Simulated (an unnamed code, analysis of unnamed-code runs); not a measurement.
# Na2WO4 (Fd-3m): V_Na, q = 0

How does the lattice of Na2WO4 (Fd-3m) respond to V_Na at charge 0, and which states lie at the filling edge? The model is a cell of 56 host atoms with 1 Na taken out.

Main program and level: unnamed code; plane-wave PAW DFT, PBEsol; relaxation and single points of a defect supercell.

### 1. The structure

The cell holds 55 atoms: 15 Na, 8 W and 32 O. Cell: a = 9.109 Å, b = 9.109 Å, c = 9.109 Å, α = 90.0°, β = 90.0°, γ = 90.0°. It derives from Na2WO4 (space group Fd-3m). Nearest the centre at fractional (0.875, 0.375, 0.625): O46 at 2.39 Å, O38 at 2.39 Å, O27 at 2.39 Å, O42 at 2.39 Å, O54 at 2.39 Å, O28 at 2.39 Å, Na3 at 3.22 Å, Na14 at 3.22 Å.

The host's dielectric constants go in as inputs: 2.87 for the electrons alone, 6.09 with the ions, from a response run on this crystal (DFPT, PBEsol) at that run's own cell.

The cell's shortest repeat is 9.1 Å.

The run is spin-polarised, with the moment locked to 1 μB.

### 2. Relaxing the atoms, PBEsol

Random displacements of about 0.05 Å break the site symmetry at the start, so that the relaxation can reach a distorted minimum if there is one. Forces are taken at the zone centre alone. The electron count is odd, so at least one spin is unpaired; this run locks the moment at 1 μB.

The input, q0_M1.relax_smeared/input.yaml:

```yaml
crystal:
  lattice:
    - [9.1091061, 0.0, 0.0]
    - [0.0, 9.1091061, 0.0]
    - [0.0, 0.0, 9.1091061]
  atoms:
    - { symbol: Na, position: [0.125, 0.375, 0.375] }
    - { symbol: Na, position: [0.125, 0.875, 0.875] }
    - { symbol: Na, position: [0.625, 0.375, 0.875] }
    - { symbol: Na, position: [0.625, 0.875, 0.375] }
    - { symbol: Na, position: [0.375, 0.125, 0.375] }
    - { symbol: Na, position: [0.375, 0.625, 0.875] }
    - { symbol: Na, position: [0.875, 0.125, 0.875] }
    - { symbol: Na, position: [0.875, 0.625, 0.375] }
    - { symbol: Na, position: [0.375, 0.375, 0.125] }
    - { symbol: Na, position: [0.375, 0.875, 0.625] }
    - { symbol: Na, position: [0.875, 0.375, 0.625] }
    - { symbol: Na, position: [0.875, 0.875, 0.125] }
    - { symbol: Na, position: [0.125, 0.125, 0.125] }
    - { symbol: Na, position: [0.125, 0.625, 0.625] }
    - { symbol: Na, position: [0.625, 0.125, 0.625] }
    - { symbol: Na, position: [0.625, 0.625, 0.125] }
    - { symbol: W, position: [0.25, 0.25, 0.75] }
    - { symbol: W, position: [0.25, 0.75, 0.25] }
    - { symbol: W, position: [0.75, 0.25, 0.25] }
    - { symbol: W, position: [0.75, 0.75, 0.75] }
    - { symbol: W, position: [0.0, 0.0, 0.5] }
    - { symbol: W, position: [0.0, 0.5, 0.0] }
    - { symbol: W, position: [0.5, 0.0, 0.0] }
    - { symbol: W, position: [0.5, 0.5, 0.5] }
    - { symbol: O, position: [0.36328797, 0.13671203, 0.63671203] }
    - { symbol: O, position: [0.36328797, 0.63671203, 0.13671203] }
    - { symbol: O, position: [0.86328797, 0.13671203, 0.13671203] }
    - { symbol: O, position: [0.86328797, 0.63671203, 0.63671203] }
    - { symbol: O, position: [0.13671203, 0.36328797, 0.63671203] }
    - { symbol: O, position: [0.13671203, 0.86328797, 0.13671203] }
    - { symbol: O, position: [0.63671203, 0.36328797, 0.13671203] }
    - { symbol: O, position: [0.63671203, 0.86328797, 0.63671203] }
    - { symbol: O, position: [0.13671203, 0.13671203, 0.86328797] }
    - { symbol: O, position: [0.13671203, 0.63671203, 0.36328797] }
    - { symbol: O, position: [0.63671203, 0.13671203, 0.36328797] }
    - { symbol: O, position: [0.63671203, 0.63671203, 0.86328797] }
    - { symbol: O, position: [0.36328797, 0.36328797, 0.86328797] }
    - { symbol: O, position: [0.36328797, 0.86328797, 0.36328797] }
    - { symbol: O, position: [0.86328797, 0.36328797, 0.36328797] }
    - { symbol: O, position: [0.86328797, 0.86328797, 0.86328797] }
    - { symbol: O, position: [0.38671203, 0.11328797, 0.11328797] }
    - { symbol: O, position: [0.38671203, 0.61328797, 0.61328797] }
    - { symbol: O, position: [0.88671203, 0.11328797, 0.61328797] }
    - { symbol: O, position: [0.88671203, 0.61328797, 0.11328797] }
    - { symbol: O, position: [0.11328797, 0.38671203, 0.11328797] }
    - { symbol: O, position: [0.11328797, 0.88671203, 0.61328797] }
    - { symbol: O, position: [0.61328797, 0.38671203, 0.61328797] }
    - { symbol: O, position: [0.61328797, 0.88671203, 0.11328797] }
    - { symbol: O, position: [0.11328797, 0.11328797, 0.38671203] }
    - { symbol: O, position: [0.11328797, 0.61328797, 0.88671203] }
    - { symbol: O, position: [0.61328797, 0.11328797, 0.88671203] }
    - { symbol: O, position: [0.61328797, 0.61328797, 0.38671203] }
    - { symbol: O, position: [0.38671203, 0.38671203, 0.38671203] }
    - { symbol: O, position: [0.38671203, 0.88671203, 0.88671203] }
    - { symbol: O, position: [0.88671203, 0.38671203, 0.88671203] }
    - { symbol: O, position: [0.88671203, 0.88671203, 0.38671203] }
  supercell: [1, 1, 1]
  defects: [{ vacancy: 10 }]
basis:
  ecutwfc: 420
  xc_grid: 2
hamiltonian:
  xc: pbesol
kpoints:
  mp_grid: { grid: [1, 1, 1] }
magnetization:
  spin_polarized: true
  initial_magnetization: 1
  spin_locking: { lock_magnetization: hard }
scf:
  occupations: { method: fermi_dirac, width: 0.01 }
  max_iter: 100
output:
  forces: true
  charged_corrections: { epsilon: 2.87, static_epsilon: 6.09 }
relax:
  f_tol: 0.01
  max_steps: 80
  random_displacement: { amplitude: 0.05, seed: 203 }
checkpoint:
  write: "../q0_M1.relax_smeared.run"
  compress: false
  write_wavefunctions: true
  write_every: 100000
```

On the command line:

```sh
dft run input.yaml --threads 4 --pin off --max-ram 7536MiB --backend cpu --events-out ev --progress --plain --runs-dir out
```

Numbers of over 12 decimals in the logs are rounded to 6 here.

Log:

```text
[... repeated set-up lines and file paths are left out, and long positions are rounded to six places ...]
Engine: dft, aarch64-unknown-linux-gnu
Pseudopotentials: kind: paw
Pseudopotential: Na, paw, valence charge 9, recommended cutoff 420 eV (normal), Na.paw
Pseudopotential: W, paw, valence charge 14, recommended cutoff 420 eV (normal), W.paw
Pseudopotential: O, paw, valence charge 6, recommended cutoff 420 eV (normal), O.paw
Functional definition: PBEsol
  exchange = pbesol_x
  correlation = pbesol_c
Crystal: 55 atoms, lattice volume = 755.835 Å³
Basis set: ecut = 420 eV, 14771 PW (Γ), exchange–correlation on 128×128×128 points (8 copies of the dense FFT grid, shifted against one another)
Bands: 275, of which v1, the nominal top of the filled ones, is band 220 counted from 1 (219 counted from 0)
Symmetry: 1 space group operations
k-points: 1
Non-local potential: Na, projectors of the file, l = 0: 3, l = 1: 2, l = 2: 1
Non-local potential: W, projectors of the file, l = 0: 3, l = 1: 2, l = 2: 2, l = 3: 1
Non-local potential: O, projectors of the file, l = 0: 2, l = 1: 2, l = 2: 1
PAW form: soft (Blöchl's): semilocal exchange-correlation on the pseudo side does not see the compensation charge
PAW frozen core: Na, regenerated for the run's functional, and the local potential with it (the file was generated under x = pbe(κ = 0.804, μ = 0.219515), c = pbe(β = 0.066725))
PAW frozen core: W, regenerated for the run's functional, and the local potential with it (the file was generated under x = pbe(κ = 0.804, μ = 0.219515), c = pbe(β = 0.066725))
PAW frozen core: O, regenerated for the run's functional, and the local potential with it (the file was generated under x = pbe(κ = 0.804, μ = 0.219515), c = pbe(β = 0.066725))
PAW one-centre angular grid: Na, 110 points (default); XC on 64 Gauss nodes
PAW one-centre angular grid: W, 590 points (default); XC on 64 Gauss nodes
PAW one-centre angular grid: O, 110 points (default); XC on 64 Gauss nodes
Initial density: superposition of atomic densities (chi_scale 0.1, normalization cell, long waves kept (reshape's long-wave potential 0.44 eV rms))
Starting moments: Σ|m| = 1 μB on 55 of 55 sites
Initial wavefunctions: pseudopotential atomic-orbital guess
Functional: x = pbesol(κ = 0.804, μ = 0.123457), c = pbesol(β = 0.046)
SCF iter   1: F=—  HF=-122133.406539 eV  |F-HF|=—  |Δ(HF+E_count)|=         —  Δρ=4.54e-2 (↑4.45e-2 ↓4.54e-2)  dr2=1.00e2  dr2_m=1.34e-1  M=1.000 μB ∫|m|=1.022 μB  β_m=0.30  ethr=3.10e-3  ⟨swp⟩=6.0  Hψ=1942  notcnv=0
preconditioner: auto → Resta (q_TF=auto, 2.492 Å⁻¹)  ε∞=4.3  [insulator: Δε(μ)=0.141 eV  Ē_g=11.879 eV  σ=0.010 eV  W_gap=1.00  n_scr=202 (ndim 8)  ℏωp=21.6 eV  f_vac=0.009  D(μ)=0.17/eV (n_scr^D=0)  ε∞_Penn≈4.3]
spin=Collinear: Resta preconditioning applied to the charge; magnetization (m = ρ↑ − ρ↓) channel mixes plain (no charge-response kernel on spin).
SCF iter   2: F=—  HF=-122147.522716 eV  |F-HF|=—  |Δ(HF+E_count)|=    1.41e1  Δρ=3.00e-2 (↑2.96e-2 ↓3.00e-2)  dr2=4.69e1  dr2_m=7.79e-2  M=1.000 μB ∫|m|=1.030 μB  β_m=0.59  ethr=3.10e-3  ⟨swp⟩=3.0  Hψ=1000  notcnv=0  defer=100
SCF iter   3: F=—  HF=-122171.306313 eV  |F-HF|=—  |Δ(HF+E_count)|=    2.38e1  Δρ=8.15e-3 (↑8.07e-3 ↓8.15e-3)  dr2=3.70e0  dr2_m=4.75e-3  M=1.000 μB ∫|m|=1.116 μB  β_m=0.72  ethr=3.10e-3  ⟨swp⟩=4.0  Hψ=1004  notcnv=0  defer=100
SCF iter   4: F=—  HF=-122170.185624 eV  |F-HF|=—  |Δ(HF+E_count)|=    1.12e0  Δρ=3.30e-3 (↑2.72e-3 ↓3.30e-3)  dr2=3.32e-1  dr2_m=8.22e-3  M=1.000 μB ∫|m|=1.171 μB  β_m=0.78  ethr=8.43e-4  ⟨swp⟩=4.5  Hψ=792  notcnv=0  defer=92
SCF iter   5: F=—  HF=-122170.420437 eV  |F-HF|=—  |Δ(HF+E_count)|=   2.35e-1  Δρ=1.48e-3 (↑1.43e-3 ↓1.48e-3)  dr2=6.57e-2  dr2_m=1.45e-3  M=1.000 μB ∫|m|=1.178 μB  β_m=0.89  ethr=7.56e-5  ⟨swp⟩=5.0  Hψ=1031  notcnv=0  defer=92
SCF iter   6: F=—  HF=-122170.419903 eV  |F-HF|=—  |Δ(HF+E_count)|=         —  Δρ=6.59e-4 (↑6.45e-4 ↓6.59e-4)  dr2=9.27e-3  dr2_m=3.40e-4  M=1.000 μB ∫|m|=1.188 μB  β_m=0.89  ethr=1.50e-5  ⟨swp⟩=4.5  Hψ=848  notcnv=0  defer=92
SCF iter   7: F=—  HF=-122170.426162 eV  |F-HF|=—  |Δ(HF+E_count)|=   6.26e-3  Δρ=2.41e-4 (↑2.19e-4 ↓2.41e-4)  dr2=1.13e-3  dr2_m=1.74e-5  M=1.000 μB ∫|m|=1.189 μB  β_m=0.82  ethr=2.11e-6  ⟨swp⟩=4.5  Hψ=881  notcnv=0  defer=92
SCF iter   8: F=—  HF=-122170.426376 eV  |F-HF|=—  |Δ(HF+E_count)|=   2.14e-4  Δρ=7.67e-5 (↑6.28e-5 ↓7.67e-5)  dr2=1.16e-4  dr2_m=4.90e-6  M=1.000 μB ∫|m|=1.189 μB  β_m=0.88  ethr=2.57e-7  ⟨swp⟩=2.0  Hψ=824  notcnv=0  defer=92
SCF iter   9: F=—  HF=-122170.426491 eV  |F-HF|=—  |Δ(HF+E_count)|=   1.15e-4  Δρ=2.54e-5 (↑2.28e-5 ↓2.54e-5)  dr2=2.15e-5  dr2_m=3.24e-7  M=1.000 μB ∫|m|=1.189 μB  β_m=0.94  ethr=2.65e-8  ⟨swp⟩=2.0  Hψ=765  notcnv=0  defer=92
SCF iter  10: F=—  HF=-122170.426510 eV  |F-HF|=—  |Δ(HF+E_count)|=   1.93e-5  Δρ=1.65e-5 (↑1.35e-5 ↓1.65e-5)  dr2=5.98e-6  dr2_m=2.86e-7  M=1.000 μB ∫|m|=1.189 μB  β_m=0.92  ethr=4.89e-9  ⟨swp⟩=2.0  Hψ=806  notcnv=0  defer=92
SCF iter  11: F=—  HF=-122170.426514 eV  |F-HF|=—  |Δ(HF+E_count)|=   3.39e-6  Δρ=5.70e-6 (↑5.10e-6 ↓5.70e-6)  dr2=9.59e-7  dr2_m=3.89e-8  M=1.000 μB ∫|m|=1.189 μB  β_m=0.96  ethr=1.36e-9  ⟨swp⟩=2.0  Hψ=806  notcnv=0  defer=92
SCF iter  12: F=—  HF=-122170.426515 eV  |F-HF|=—  |Δ(HF+E_count)|=   1.14e-6  Δρ=2.16e-5 (↑2.95e-6 ↓2.16e-5)  dr2=5.71e-6  dr2_m=7.23e-7  M=1.000 μB ∫|m|=1.189 μB  β_m=0.92  ethr=2.19e-10  ⟨swp⟩=2.0  Hψ=830  notcnv=0  defer=92
SCF iter  13: F=—  HF=-122170.426515 eV  |F-HF|=—  |Δ(HF+E_count)|=   7.13e-8  Δρ=1.17e-5 (↑1.26e-6 ↓1.17e-5)  dr2=1.65e-6  dr2_m=2.17e-7  M=1.000 μB ∫|m|=1.189 μB  β_m=0.92  ethr=2.19e-10  ⟨swp⟩=1.0  Hψ=1289  notcnv=0
SCF iter  14: F=-122170.426515 eV  HF=-122170.426515 eV  |F-HF|=3.38e-8  |Δ(HF+E_count)|=   1.92e-9  Δρ=1.66e-6 (↑5.83e-7 ↓1.66e-6)  dr2=4.38e-8  dr2_m=4.04e-9  M=1.000 μB ∫|m|=1.189 μB  ethr=2.19e-10  ⟨swp⟩=2.0  Hψ=903  notcnv=0
SCF 1 converged in 14 iterations: F = -122170.426515 eV  dr2 = 4.38e-8
  greatest PAW one-centre occupation: 1.000 electrons in one spin orbital (limit 2), on the W atom at site 22 (counted from 0), in its partial waves of l = 0
relax step   1: F+E_penalty+E_count = -122170.42651481 eV  Δ(F+E_penalty+E_count) = +0.000e0 eV  max|allowed force component| = 5.083e0 eV/Å  Δτ_max = 0.0000 Å  (14 SCF iters, dr2 threshold 2.50e-6 eV, accepted)
[... the SCF cycles and remarks between the steps are left out from here to the last step ...]
relax step   2: F+E_penalty+E_count = -122171.97974859 eV  Δ(F+E_penalty+E_count) = -1.553e0 eV  max|allowed force component| = 1.036e0 eV/Å  Δτ_max = 0.1473 Å  (16 SCF iters, dr2 threshold 1.00e-4 eV, accepted)
relax step   3: F+E_penalty+E_count = -122172.15411516 eV  Δ(F+E_penalty+E_count) = -1.744e-1 eV  max|allowed force component| = 7.041e-2 eV/Å  Δτ_max = 0.0826 Å  (7 SCF iters, dr2 threshold 6.71e-5 eV, accepted)
relax step   4: F+E_penalty+E_count = -122172.15719653 eV  Δ(F+E_penalty+E_count) = -3.081e-3 eV  max|allowed force component| = 1.377e-2 eV/Å  Δτ_max = 0.0203 Å  (8 SCF iters, dr2 threshold 3.10e-7 eV, accepted)
SCF iter   1: F=—  HF=-122172.155607 eV  |F-HF|=—  |Δ(HF+E_count)|=         —  Δρ=1.51e-4 (↑1.32e-4 ↓1.51e-4)  dr2=3.71e-4  dr2_m=7.58e-6  M=1.000 μB ∫|m|=1.226 μB  β_m=0.65  ethr=5.83e-7  ⟨swp⟩=4.0  Hψ=1140  notcnv=0  defer=88
SCF iter   2: F=—  HF=-122172.157310 eV  |F-HF|=—  |Δ(HF+E_count)|=   1.70e-3  Δρ=6.50e-5 (↑5.88e-5 ↓6.50e-5)  dr2=6.55e-5  dr2_m=1.72e-6  M=1.000 μB ∫|m|=1.226 μB  β_m=0.65  ethr=8.45e-8  ⟨swp⟩=2.0  Hψ=680  notcnv=0  defer=88
SCF iter   3: F=—  HF=-122172.157295 eV  |F-HF|=—  |Δ(HF+E_count)|=   1.50e-5  Δρ=1.77e-5 (↑1.66e-5 ↓1.77e-5)  dr2=5.27e-6  dr2_m=3.45e-7  M=1.000 μB ∫|m|=1.226 μB  β_m=0.66  ethr=1.49e-8  ⟨swp⟩=2.0  Hψ=872  notcnv=0  defer=88
SCF iter   4: F=—  HF=-122172.157295 eV  |F-HF|=—  |Δ(HF+E_count)|=   9.22e-8  Δρ=8.44e-6 (↑5.35e-6 ↓8.44e-6)  dr2=8.25e-7  dr2_m=1.57e-7  M=1.000 μB ∫|m|=1.226 μB  β_m=0.79  ethr=1.20e-9  ⟨swp⟩=2.0  Hψ=836  notcnv=0  defer=88
SCF iter   5: F=—  HF=-122172.157295 eV  |F-HF|=—  |Δ(HF+E_count)|=   2.80e-7  Δρ=3.08e-6 (↑2.01e-6 ↓3.08e-6)  dr2=1.38e-7  dr2_m=1.14e-8  M=1.000 μB ∫|m|=1.226 μB  β_m=0.81  ethr=1.88e-10  ⟨swp⟩=2.0  Hψ=794  notcnv=0  defer=88
SCF iter   6: F=—  HF=-122172.157295 eV  |F-HF|=—  |Δ(HF+E_count)|=   2.39e-8  Δρ=1.33e-6 (↑9.80e-7 ↓1.33e-6)  dr2=2.83e-8  dr2_m=1.75e-9  M=1.000 μB ∫|m|=1.226 μB  β_m=0.80  ethr=3.15e-11  ⟨swp⟩=2.0  Hψ=806  notcnv=0  defer=88
SCF iter   7: F=-122172.157295 eV  HF=-122172.157295 eV  |F-HF|=3.11e-9  |Δ(HF+E_count)|=   1.18e-8  Δρ=6.06e-7 (↑2.86e-7 ↓6.06e-7)  dr2=5.76e-9  dr2_m=3.84e-10  M=1.000 μB ∫|m|=1.226 μB  ethr=6.46e-12  ⟨swp⟩=1.0  Hψ=1364  notcnv=0
the starting moments were not kept: 6 of 55 ended reversed and 0 kept their direction, counting a site from 0.1 of the cell's largest site moment. [...]
SCF 5 converged in 7 iterations: F = -122172.157295 eV  dr2 = 5.76e-9
relax step   5: F+E_penalty+E_count = -122172.15729526 eV  Δ(F+E_penalty+E_count) = -9.873e-5 eV  max|allowed force component| = 4.160e-3 eV/Å  Δτ_max = 0.0028 Å  (7 SCF iters, accepted)
NSCF: frozen V_eff on 1 k-points
the band table was solved once a step of the walk had ended and its energy, with any forces and stress, was formed, with the checks that follow a solve (2070 applications of the Hamiltonian). They found nothing against the state; [...]
SCF converged after 7 iterations
Stability checked in part: among states of this total moment the steps that led to this state did not find it unstable. No probe was made; neither looks for a lower state of another moment (fixed_total_moment; see scf.lower_state_search)
Magnetization: 1.0000 μB (220.0000 up, 219.0000 down)
Absolute magnetization: 1.2262 μB (∫|ρ↑−ρ↓|, with the PAW one-centre terms)
Spin contamination: 0.0009 ħ² per cell (⟨S²⟩ above its minimum at these occupations)
Per-site moments (μB) at R_I (Å): [(-3.0900119642001126e-5, 0.961523), (-2.9144782548424648e-5, 0.983067), (-3.1404986410268855e-5, 0.961560), [... 52 left out ...]
Free energy (F): -122172.157295 eV
Harris-Foulkes:  -122172.157295 eV  (|F-HF|=3.11e-9)
Internal energy: -122172.141370 eV  (E = F + TS)
E sigma→0 (E₀):  -122172.149333 eV
Entropy (-TS):   -0.015925 eV (-0.290 meV/atom)
Fermi energy:    4.160194 (↑ 6.625309, ↓ 4.160194) eV
--- Per-component energies (eV) ---
  E_band       = -5731.902139
  E_kinetic    = 10969.512567
  E_local      = -40146.541467  (includes V_loc(G=0)·N_el)
  E_nonlocal   = 3306.661476
  E_hartree    = 14242.338841
  E_xc         = -5008.956338
  E_vxc        = -5615.958596  (∫ρ·V_xc dr)
  E_paw        = -76157.142693  (= ΣΔE_a)
  E_vpaw       = -2730.332859  (= ΣTr[D̂ρ^β])
  E_aug_tail   = 0.078753  (compensation charges beyond the density's cutoff)
  E_ewald      = -29381.816466
  E_core_change = 3.723957  (= ΣΔE_core)
  E_smearing   = -0.015925  (= −TS)
  E_closure    = -0.000000  (closes the sum)
  Σ components = -122172.157295   (vs F -122172.157295, Δ=0.00e0)
--- Forces (eV/Å), atoms counted from 1 ---
  atom   1  Na    -0.00042430    -0.00006390    -0.00020969
  atom   2  Na    -0.00035692    -0.00016411     0.00041627
  atom   3  Na    -0.00016633     0.00129368     0.00080598
  [... 3 atoms left out ...]
  atom   7  Na     0.00120565    -0.00080515     0.00059461
  atom   8  Na     0.00006997    -0.00010791    -0.00016552
  [... 5 atoms left out ...]
  atom  14  Na    -0.00003292    -0.00059718    -0.00140337
  [... 12 atoms left out ...]
  atom  27  O     -0.00071943    -0.00022265    -0.00021784
  atom  28  O      0.00216378    -0.00211702     0.00241029
  [... 9 atoms left out ...]
  atom  38  O     -0.00094916    -0.00060482    -0.00136773
  [... 3 atoms left out ...]
  atom  42  O     -0.00018731     0.00031897     0.00083037
  [... 3 atoms left out ...]
  atom  46  O      0.00135215    -0.00135029     0.00146363
  [... 7 atoms left out ...]
  atom  54  O     -0.00125507    -0.00086676    -0.00149943
  [... 1 atom left out ...]
  max |Σ_I F_I| component: 4.81e-5 eV/Å
--- Band table (eV) ---
  k-point 0 ↑: bands = ["-68.7603", "-68.7595", "-68.7019", "-68.7017", [... 267 left out ...] "14.2288", "14.2376", "14.2742", "14.2743"]
  k-point 0 ↓: bands = ["-68.7637", "-68.7630", "-68.7075", "-68.7073", [... 267 left out ...] "14.2422", "14.2431", "14.2823", "14.2823"]
--- Relaxed structure (5 steps of the walk, 5 accepted, 0 SCFs on fresh bases) ---
  F+E_penalty+E_count = -122172.15729526 eV   max|allowed force component| = 4.160e-3 eV/Å
  atoms:
    - { symbol: Na, position: [0.115176, 0.370409, 0.384857] }
    - { symbol: Na, position: [0.124203, 0.875211, 0.873581] }
    - { symbol: Na, position: [0.635470, 0.379968, 0.864538] }
    [... 3 atoms left out ...]
    - { symbol: Na, position: [0.880058, 0.135383, 0.864540] }
    - { symbol: Na, position: [0.870522, 0.615039, 0.384893] }
    [... 5 atoms left out ...]
    - { symbol: Na, position: [0.635452, 0.135386, 0.619967] }
    [... 12 atoms left out ...]
    - { symbol: O, position: [0.861960, 0.650918, 0.638133] }
    - { symbol: O, position: [0.150946, 0.361814, 0.638092] }
    [... 9 atoms left out ...]
    - { symbol: O, position: [0.861903, 0.361781, 0.349086] }
    [... 3 atoms left out ...]
    - { symbol: O, position: [0.888710, 0.099508, 0.611279] }
    [... 3 atoms left out ...]
    - { symbol: O, position: [0.599633, 0.388631, 0.611304] }
    [... 7 atoms left out ...]
    - { symbol: O, position: [0.888720, 0.388599, 0.900412] }
    [... 1 atom left out ...]
```

The job ended after 74 s (4 threads of Arm Neoverse V1, shared host; peak memory 1.5 GiB; 4.7 min of CPU time).

Step by step:

```
step  energy less that of the first step (eV)  largest force component (eV/Å)
   1                                   0.0000                          5.0835
   2                                  -1.5532                          1.0362
   3                                  -1.7276                          0.0704
   4                                  -1.7307                          0.0138
   5                                  -1.7308                          0.0042
```

The atoms that moved most (Å, from the sites as typed, ahead of the random displacement, the mean shift of all atoms taken out):

```
atom      dx      dy      dz  length
 Na8  -0.044  -0.093   0.093   0.138
 Na7   0.043   0.093  -0.093   0.138
 Na3   0.093   0.043  -0.093   0.138
Na14   0.092   0.093  -0.043   0.138
Na13  -0.092  -0.092   0.044   0.138
 Na1  -0.092  -0.044   0.092   0.138
 O27  -0.015   0.128   0.016   0.129
 O54   0.015   0.015   0.127   0.129
```

The largest force component ends at 0.0042 eV/Å, within the tolerance of 0.01 eV/Å. The energy fell by 1.73 eV, counted from the randomly displaced start.

The atoms nearest to the centre after the run:

| atom | distance (Å) |
| --- | --- |
| O46 | 2.515 |
| O54 | 2.515 |
| O42 | 2.516 |
| O27 | 2.519 |
| O38 | 2.519 |
| O28 | 2.519 |
| Na3 | 3.086 |
| Na7 | 3.087 |
| Na14 | 3.087 |
| Na8 | 3.093 |
| Na13 | 3.094 |
| Na1 | 3.094 |

(Continued in part 2 of 2.)

[Logs are printed without paths, hosts, clocks, repeated set-up lines and the standing remarks that a program may print on its own settings, such as how far it seeks lower states.]

[Hosts, paths, dates, database ids (printed as entryN), source tags and the programs' standing remarks are cut or masked in the printed files.]

[A defect's name tells the site on which it was built; relaxed atoms can leave that site.]

[For some hosts the program warned that the k-mesh of the response run may be too coarse for force constants and the static dielectric constant; such warnings are not shown here.]
